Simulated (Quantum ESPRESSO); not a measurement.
# Ta: heat capacity C_V against temperature, fitted and tested on a withheld row

System: Ta, 1 Ta in the cell, space group Im-3m. Cell as run: a = 2.810, b = 2.810, c = 2.810 Å, angles 109.5, 109.5, 109.5°, 1 atoms. From the study “Ta (Im-3m): electron-phonon coupling”.

Method: DFT LDA, scalar-relativistic, plane waves, PseudoDojo norm-conserving pseudopotentials (Quantum ESPRESSO 7.5). Settings shared by all rows: cutoff 58 Ry, 16×16×16 k-mesh, Marzari-Vanderbilt occupations, smearing width 0.02 Ry, 4×4×4 q-mesh, acoustic sum rule “crystal”, DOS mesh 20×20×20. These are harmonic frequencies at zero temperature: anharmonic shifts and linewidths and thermal expansion are left out. Spin-orbit coupling is left out, which can matter for the heavy elements here.

Harmonic thermodynamic functions per atom, summed over the density of states scaled to three modes an atom; melting is ignored.

Computed values, one withheld:

```
temperature (K)  heat capacity C_V (J/mol-atom/K)
              0                              0.00
             50                             11.40
            100                             19.89
            200                             23.51
            300                             24.29
            400                                 ?
            500                             24.71
            600                             24.78
            700                             24.82
            800                             24.85
            900                             24.87
           1000                             24.88
```

**Question.** Choose a law, fit it, and give the withheld heat capacity C_V (temperature = 400 K).

**Law.** At high temperature the harmonic heat capacity approaches 3R as C_V = 3R (1 − Θ²/20T² + b/T⁴), a parabola in 1/T², with Θ the second-moment Debye temperature. Only rows above 0.85 × 3R are used. In symbols, C_V = c0 + c1 w + c2 w², w = 10⁴/T², with heat capacity C_V in J/mol-atom/K.

**Fit.** Least squares on 8 rows gives c0 = 24.9427, c1 = -5.9544 and c2 = 0.88891.

```csv
temperature (K),w,computed,fit,computed − fit
200,0.25,23.51,23.510,0.000
300,0.11111,24.29,24.292,-0.002
500,0.04,24.71,24.706,0.004
600,0.027778,24.78,24.778,0.002
700,0.020408,24.82,24.822,-0.002
800,0.015625,24.85,24.850,0.000
900,0.012346,24.87,24.869,0.001
1000,0.01,24.88,24.883,-0.003
```

The intercept, 24.94, stands against 3R = 24.94 J/(mol K). From the linear term, Θ = √(−20 × 10⁴ c1 / c0) = 219 K.

**Prediction.** At temperature = 400 K, w = 0.0625, so the law predicts 24.574 J/mol-atom/K. The computed value is 24.57 J/mol-atom/K, within one unit of its last digit of the prediction. The row lies between fitted rows, so this is an interpolation. The miss is of the size of the rounding of the printed values.

Wall times in the study that this comes from, which may hold more runs than are used here (LDA, Ta, 1 atom, k-mesh 16×16×16, cutoff 58 Ry, q-mesh 4×4×4), on shared hosts:

| program | run | hardware | wall time |
| --- | --- | --- | --- |
| Quantum ESPRESSO's ph.x | phonons by linear response | 4 MPI ranks of Arm Neoverse V1 | 24 min |
| Quantum ESPRESSO's matdyn.x | phonon density of states, Eliashberg function | 1 thread of Arm Neoverse V1 | 31 s |

Each time is that of one step. Some steps read the files of earlier runs, which need not all be listed here.

[Host names and launcher messages were left out of these logs when they were recorded.]

[Logs are printed without paths, hosts, clocks, repeated set-up lines and the standing remarks that a program may print on its own settings, such as how far it seeks lower states.]

[Hosts, paths, dates, database ids (printed as entryN), source tags and the programs' standing remarks are cut or masked in the printed files.]
